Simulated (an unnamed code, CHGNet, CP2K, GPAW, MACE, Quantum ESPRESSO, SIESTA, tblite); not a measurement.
# CP2K on I-4 (COD entry) Al2CdS4, size series (56 atoms): settings against a plane-wave reference, part 4 of 4

How do the settings of CP2K change the result for I-4 (COD entry) Al2CdS4, size series (56 atoms)? A plane-wave run serves as the yardstick.

Program: CP2K 2026.2; the method stands at each step. Banners, paths, timers and routine set-up lines are dropped from the logs unmarked, and long logs keep their key lines alone; longer cuts are marked.

So far. Step 10 (PBE, DZVP-MOLOPT-SR, 244/50 Ry, diagonalisation): Against the first run (6.8 %), the force difference from the reference is 6.8 %: the change moves forces by 8.4 meV/Å r.m.s., so most of the difference comes from elsewhere.

## (12) PBE, DZVP-MOLOPT-SR, 489/50 Ry, diagonalisation

Method: Kohn-Sham DFT, PBE, GTH-PBE pseudopotentials, Gaussian and plane waves, DZVP-MOLOPT-SR-GTH, diagonalisation.

Contents of input.inp:

```
&GLOBAL
  PROJECT cell
  RUN_TYPE ENERGY_FORCE
  PRINT_LEVEL LOW
&END GLOBAL
&FORCE_EVAL
  METHOD QS
  STRESS_TENSOR ANALYTICAL
  &DFT
    BASIS_SET_FILE_NAME BASIS_MOLOPT
    POTENTIAL_FILE_NAME GTH_POTENTIALS
    &MGRID
      CUTOFF 489
      REL_CUTOFF 50
    &END MGRID
    &QS
      EPS_DEFAULT 1.0E-12
    &END QS
    &SCF
      SCF_GUESS ATOMIC
      EPS_SCF 1.0E-06
      MAX_SCF 200
      ADDED_MOS 30
      &DIAGONALIZATION
        ALGORITHM STANDARD
      &END DIAGONALIZATION
      &SMEAR ON
        METHOD FERMI_DIRAC
        ELECTRONIC_TEMPERATURE [K] 580
      &END SMEAR
      &MIXING
        METHOD BROYDEN_MIXING
        ALPHA 0.15
        NBROYDEN 8
      &END MIXING
      &PRINT
        &RESTART OFF
        &END RESTART
      &END PRINT
    &END SCF
    &XC
      &XC_FUNCTIONAL PBE
      &END XC_FUNCTIONAL
    &END XC
    &PRINT
      &MULLIKEN ON
      &END MULLIKEN
      &LOWDIN ON
      &END LOWDIN
      &MO ON
        EIGENVALUES T
        OCCUPATION_NUMBERS T
        MO_INDEX_RANGE 157 180
        &EACH
          QS_SCF 0
        &END EACH
        ADD_LAST NUMERIC
      &END MO
    &END PRINT
  &END DFT
  &SUBSYS
    &CELL
      A 11.12800 0.00000 0.00000
      B 0.00000 11.12800 0.00000
      C 0.00000 0.00000 10.32000
    &END CELL
    &COORD
[... 56 atom lines left out: the same atoms as in the first run ...]
    &END COORD
    &KIND Al
      BASIS_SET DZVP-MOLOPT-SR-GTH-q3
      POTENTIAL GTH-PBE-q3
    &END KIND
    &KIND Cd
      BASIS_SET DZVP-MOLOPT-SR-GTH-q12
      POTENTIAL GTH-PBE-q12
    &END KIND
    &KIND S
      BASIS_SET DZVP-MOLOPT-SR-GTH-q6
      POTENTIAL GTH-PBE-q6
    &END KIND
  &END SUBSYS
  &PRINT
    &FORCES ON
    &END FORCES
    &STRESS_TENSOR ON
    &END STRESS_TENSOR
  &END PRINT
&END FORCE_EVAL
```

Command:

```sh
OMP_NUM_THREADS=2 cp2k.psmp -i input.inp > output.txt
```

Numbers of over 12 decimals in the logs are rounded to 6 here.

Log:

```text
CP2K| version string:                                       CP2K version 2026.2
 CP2K| Input file name                                                 input.inp
 GLOBAL| Basis set file name                                        BASIS_MOLOPT
 GLOBAL| Potential file name                                      GTH_POTENTIALS
[... lines left out ...]
 Number of electrons:                                                        336
[... lines left out ...]
  Step     Update method    Convergence         Total energy    Change
[... lines left out ...]
  *** SCF run converged in    17 steps ***
[... lines left out ...]
  Fermi energy:                                                 0.153402
  Total energy:                                              -729.990523
  Total energy (extrapolated to T->0):                       -729.990523
[... lines left out ...]
 MO| E(Fermi):            0.153402 a.u.          4.174274 eV
[... lines left out ...]
 ENERGY| Total FORCE_EVAL ( QS ) energy [hartree]           -729.990533
[... lines left out ...]
 FORCES|      1 -2.11153313E-02 -1.30710863E-02 -1.37148754E-02   2.83691438E-02
 FORCES|      2 -1.47465499E-02  1.24689679E-02 -1.87137223E-04   1.93124549E-02
 FORCES|      3 -3.93428765E-03 -1.63181319E-02  3.52487271E-03   1.71518155E-02
[...]
FORCES|     55  7.29093677E-04  3.68552380E-02 -5.18780065E-03   3.72257091E-02
 FORCES|     56 -3.60546783E-03 -2.18831532E-02 -2.22767617E-02   3.14344700E-02
 FORCES| Sum    -9.91719982E-05  5.05530158E-05  4.66541920E-05
 FORCES| Total atomic force                                       1.20695096E-04
 STRESS| Analytical stress tensor [bar]
 STRESS|                        x                   y                   z
 STRESS|      x        9.37053411355E+03   6.86952962927E+03  -1.43264301630E+03
 STRESS|      y        6.86952962927E+03   1.11050377154E+04   6.00865714913E+03
 STRESS|      z       -1.43264301630E+03   6.00865714913E+03   2.40043520908E+04
 STRESS| 1/3 Trace                                             1.48266413066E+04
```

Numbers from this run, and their distance from the reference:

```
r.m.s. force component                           : 1.312 eV/Å
r.m.s. difference of force components            : 84.39 meV/Å
longest difference of force vectors              : 325.8 meV/Å
force difference over r.m.s. force               : 6.731 %
slope of forces against the reference's          : 1.046
correlation of force components                  : 0.9989
gap (highest filled to lowest empty level) : 2.115 eV
gap difference                                   : -0.0547 eV
pressure                                         : 1.483 GPa
pressure difference                              : 0.251 GPa
energy less the same-level run's                 : 0.0021 meV/atom
r.m.s. force difference from the same-level run  : 4.806 meV/Å
```

Against the first run (6.8 %), the force difference from the reference is 6.7 %: the change moves forces by 4.8 meV/Å r.m.s., so most of the difference comes from elsewhere.

## (13) The ladder

Differences are against the plane-wave reference, forces as r.m.s. over components; share is that over the reference's r.m.s. force, slope the least-squares factor from reference forces to these. Total energies of different programs have different zeros and aren't compared.

| run | Δ force, r.m.s. (meV/Å) | share (%) | slope | Δ pressure (GPa) | Δ gap (eV) |
| --- | --- | --- | --- | --- | --- |
| reference | - | - | - | - | - |
| CP2K PBE, DZVP-MOLOPT-SR, 350/50 Ry, diagonalisation | 84.7 | 6.76 | 1.046 | 0.251 | -0.0547 |
| CP2K GFN1-xTB, diagonalisation | 662 | 52.8 | 0.797 | -19.6 | - |
| CP2K PBE, TZV2P-UZH, 350/50 Ry, diagonalisation | 46.2 | 3.68 | 1.020 | -0.0984 | -0.0097 |
| CP2K PBE, SZV-MOLOPT-SR, 350/50 Ry, diagonalisation (coarse) | 317 | 25.3 | 1.184 | 1.24 | -0.439 |
| CP2K PBE+D4, DZVP-MOLOPT-SR, 350/50 Ry, diagonalisation | 86.5 | 6.90 | 1.046 | -1.95 | -0.0547 |
| CP2K PBE, DZVP-MOLOPT-SR, 350/30 Ry, diagonalisation (coarse) | 84.8 | 6.76 | 1.046 | 0.256 | -0.0546 |
| CP2K r2SCAN, SCAN potentials, DZVP-UZH(SCAN), 600/50 Ry, diagonalisation | 123 | 9.81 | 1.058 | -1.72 | 0.379 |
| CP2K PBE, DZVP-MOLOPT (SR for Al, Cd), 350/50 Ry, diagonalisation | 73.8 | 5.89 | 1.043 | 0.230 | -0.0496 |
| CP2K PBE, DZVP-MOLOPT-SR, 244/50 Ry, diagonalisation (coarse) | 85.0 | 6.78 | 1.046 | 0.249 | -0.0547 |
| CP2K PBEsol, PBE potentials, DZVP-MOLOPT-SR, 350/50 Ry, diagonalisation | 55.5 | 4.43 | 1.002 | -1.25 | -0.149 |
| CP2K PBE, DZVP-MOLOPT-SR, 489/50 Ry, diagonalisation | 84.4 | 6.73 | 1.046 | 0.251 | -0.0547 |

Rows marked coarse were listed beforehand as settings not expected to be converged; some can still land near the reference.

Mean charges by element (e), by run and scheme:

| run | scheme | Al | Cd | S |
| --- | --- | --- | --- | --- |
| reference | Löwdin | +0.57 | +1.35 | -0.52 |
| CP2K PBE, DZVP-MOLOPT-SR, 350/50 Ry, diagonalisation | Mulliken | +0.34 | -0.09 | -0.15 |
| CP2K GFN1-xTB, diagonalisation | Mulliken | +0.85 | +1.39 | -0.77 |
| CP2K PBE, TZV2P-UZH, 350/50 Ry, diagonalisation | Mulliken | +0.60 | +0.87 | -0.52 |
| CP2K PBE+D4, DZVP-MOLOPT-SR, 350/50 Ry, diagonalisation | Mulliken | +0.34 | -0.09 | -0.15 |
| CP2K r2SCAN, SCAN potentials, DZVP-UZH(SCAN), 600/50 Ry, diagonalisation | Mulliken | +0.57 | +0.64 | -0.44 |
| CP2K PBE, DZVP-MOLOPT (SR for Al, Cd), 350/50 Ry, diagonalisation | Mulliken | +0.27 | -0.32 | -0.05 |
| CP2K PBE, DZVP-MOLOPT-SR, 244/50 Ry, diagonalisation | Mulliken | +0.34 | -0.09 | -0.15 |
| CP2K PBEsol, PBE potentials, DZVP-MOLOPT-SR, 350/50 Ry, diagonalisation | Mulliken | +0.32 | -0.18 | -0.12 |
| CP2K PBE, DZVP-MOLOPT-SR, 489/50 Ry, diagonalisation | Mulliken | +0.34 | -0.09 | -0.15 |

The reference's Löwdin charges lack the electrons that the projection spills, 0.063 e an atom on average.

Within one program, basis, potentials and functional, energies share a zero. Each run against its twin at the usual cutoff or grid and solver:

```csv
run,twin,Δ energy (meV/atom),"Δ force, r.m.s. (meV/Å)"
"CP2K PBE, DZVP-MOLOPT-SR, 350/30 Ry, diagonalisation","DZVP-MOLOPT-SR, 350/50 Ry, diagonalisation",-0.0565,1.44
"CP2K PBE, DZVP-MOLOPT-SR, 244/50 Ry, diagonalisation","DZVP-MOLOPT-SR, 350/50 Ry, diagonalisation",0.0369,8.38
"CP2K PBE, DZVP-MOLOPT-SR, 489/50 Ry, diagonalisation","DZVP-MOLOPT-SR, 350/50 Ry, diagonalisation",0.0021,4.81
```

## (14) What came out

| Item | Value |
| --- | --- |
| nearest in forces | CP2K PBE, TZV2P-UZH, 350/50 Ry, diagonalisation, 3.7 % |

What this shows: The PBE runs in local orbitals, coarse settings apart, differ by 3.7 % (CP2K PBE, TZV2P-UZH, 350/50 Ry, diagonalisation) to 6.8 % (CP2K PBE, DZVP-MOLOPT-SR, 350/50 Ry, diagonalisation); basis, grid and potentials can all enter. Tight binding differs by 53 % (CP2K GFN1-xTB, diagonalisation); it is another model, with fitted parameters of its own, and the xTB methods hold dispersion. Rows with another functional or a dispersion term differ by 4.4 % (CP2K PBEsol, PBE potentials, DZVP-MOLOPT-SR, 350/50 Ry, diagonalisation) to 9.8 % (CP2K r2SCAN, SCAN potentials, DZVP-UZH(SCAN), 600/50 Ry, diagonalisation), which mixes the change of model with differences of basis and potentials, some of them made for another functional. CP2K GFN1-xTB, diagonalisation needed 72 SCF steps. Runs with settings chosen to be coarse differ by 6.8 % (CP2K PBE, DZVP-MOLOPT-SR, 350/30 Ry, diagonalisation) to 25 % (CP2K PBE, SZV-MOLOPT-SR, 350/50 Ry, diagonalisation), their programs' other errors included. CP2K GFN1-xTB, diagonalisation: its pressure misses by -19.6 GPa. CP2K PBE, SZV-MOLOPT-SR, 350/50 Ry, diagonalisation stiffens the forces by a factor of 1.18 while following their directions (correlation 0.989). At the same functional, gaps differ from the reference's 2.17 eV by between -0.44 and -0.01 eV. These are spacings on the run's k-points, which needn't hold the band edges. Charges hang on model, scheme and program or settings: among these rows the mean for Cd runs from -0.32 to +1.39 e, even in sign. Periodic xTB results under one method name differ between programs and library versions. The potentials hold different valence shells: 400 electrons in the reference, 336 in CP2K with DZVP-MOLOPT; this bears on differences. The electronic-structure runs sample only Γ, in a cell whose shortest periodic width is 10 Å.

[Also dropped from logs without a mark: logging warnings of Python, and SIESTA's first energy breakdown and zero terms.]

[Logs are printed without paths, hosts, clocks, repeated set-up lines and the standing remarks that a program may print on its own settings, such as how far it seeks lower states.]

[Hosts, paths, dates, database ids (printed as entryN), source tags and the programs' standing remarks are cut or masked in the printed files.]

[This study's Quantum ESPRESSO runs used version 7.5.]
